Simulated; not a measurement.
# PbS (Galena, Fm-3m): energy less the reference against volume, fitted and tested on a withheld row

The database entry behind the starting cell differs from later determinations by our own check (about 0.1 % short), so it need not match the best structure at ambient conditions.

System: PbS (Galena, Fm-3m), 1 S and 1 Pb in the cell. From the study “Phonons of PbS (Galena, Fm-3m) against volume”.

Method: DFT LDA, scalar-relativistic, plane waves, PAW; PAW set soft_1. Settings shared by all rows: cutoff 420 eV. Spin-orbit coupling is left out, which can matter for the heavy elements here. The PAW files were made for PBE; the program adapts parts of them to the functional of the run, but their partial waves stay those of PBE, an approximation that was not tested in this session. Only the zone centre was solved, so an instability at another wavevector cannot show here.

Each row is one cell with its response, relaxed at fixed volume as far as symmetry leaves anything free; energies are extrapolated to zero smearing, and E0 is that at rest; imaginary frequencies occur in the series; shape and atoms are relaxed in each cell where symmetry leaves them free.

The table, with one value held back:

```
volume (Å³/atom)  energy less the reference (meV/atom)
           22.48                                 60.10
          22.979                                 36.90
          23.479                                 19.91
          23.979                                  8.49
          24.478                                  2.08
          24.728                                  0.52
          24.978                                  0.00
          25.477                                  1.97
          25.977                                  7.59
          26.476                                     ?
```

Q: Fit the rows given and predict the energy less the reference at volume = 26.476 Å³/atom.

**Law.** Energy against volume follows the Birch–Murnaghan form, which is a polynomial in the Eulerian strain: third order, a cubic in t = (V/24.728)^(−2/3) − 1. In symbols, E = c0 + c1 t + c2 t² + c3 t³, with energy less the reference in meV/atom.

**Fit.** Least squares on 9 rows gives c0 = 0.50554, c1 = 147.51, c2 = 11415.4 and c3 = 2754.02.

```
volume (Å³/atom)           t  computed     fit  computed − fit
           22.48    0.065602     60.10  60.088           0.012
          22.979    0.050119     36.90  36.920          -0.020
          23.479    0.035157     19.91  19.921          -0.011
          23.979    0.020717      8.49   8.485           0.005
          24.478   0.0067973      2.08   2.037           0.043
          24.728           0      0.52   0.506           0.014
          24.978  -0.0066837      0.00   0.029          -0.029
          25.477   -0.019697      1.97   2.008          -0.038
          25.977   -0.032317      7.59   7.567           0.023
```

The slope vanishes at t = -0.006476, so the minimum lies at V = 24.728 × (1 + t)^(−3/2) = 24.97 Å³/atom. There B = V d²E/dV² = (4/9)(1 + t)² (d²E/dt²) / V = 64 GPa.

**Prediction.** At volume = 26.476 Å³/atom, t = -0.044514, so the law predicts 16.316 meV/atom. The computed value is 16.49 meV/atom, 0.174 above the prediction. The row lies beyond the fitted rows, so this is an extrapolation. The miss is 7 times the rms residual of the fit, 0.025.

Measured cost of this study's runs, whether or not they are used above (LDA, PbS, 2 atoms, cutoff 420 eV), all on 4 threads of Intel Xeon Platinum 8581C at 2.10GHz (Emerald Rapids), shared host:

| run | k-mesh | runs | wall time |
| --- | --- | --- | --- |
| cell relaxation | 10×10×10 | 1 | 2.4 s |
| cell relaxation | 12×12×12 | 1 | 1.5 s |
| DFPT phonons | 12×12×12 | 10 | 5.3 to 6.1 s each |
| SCF | 12×12×12 | 9 | 0.66 to 0.73 s each |

[Logs are printed without paths, hosts, clocks, repeated set-up lines and the standing remarks that a program may print on its own settings, such as how far it seeks lower states.]

[Hosts, paths, dates, database ids (printed as entryN), source tags and the programs' standing remarks are cut or masked in the printed files.]
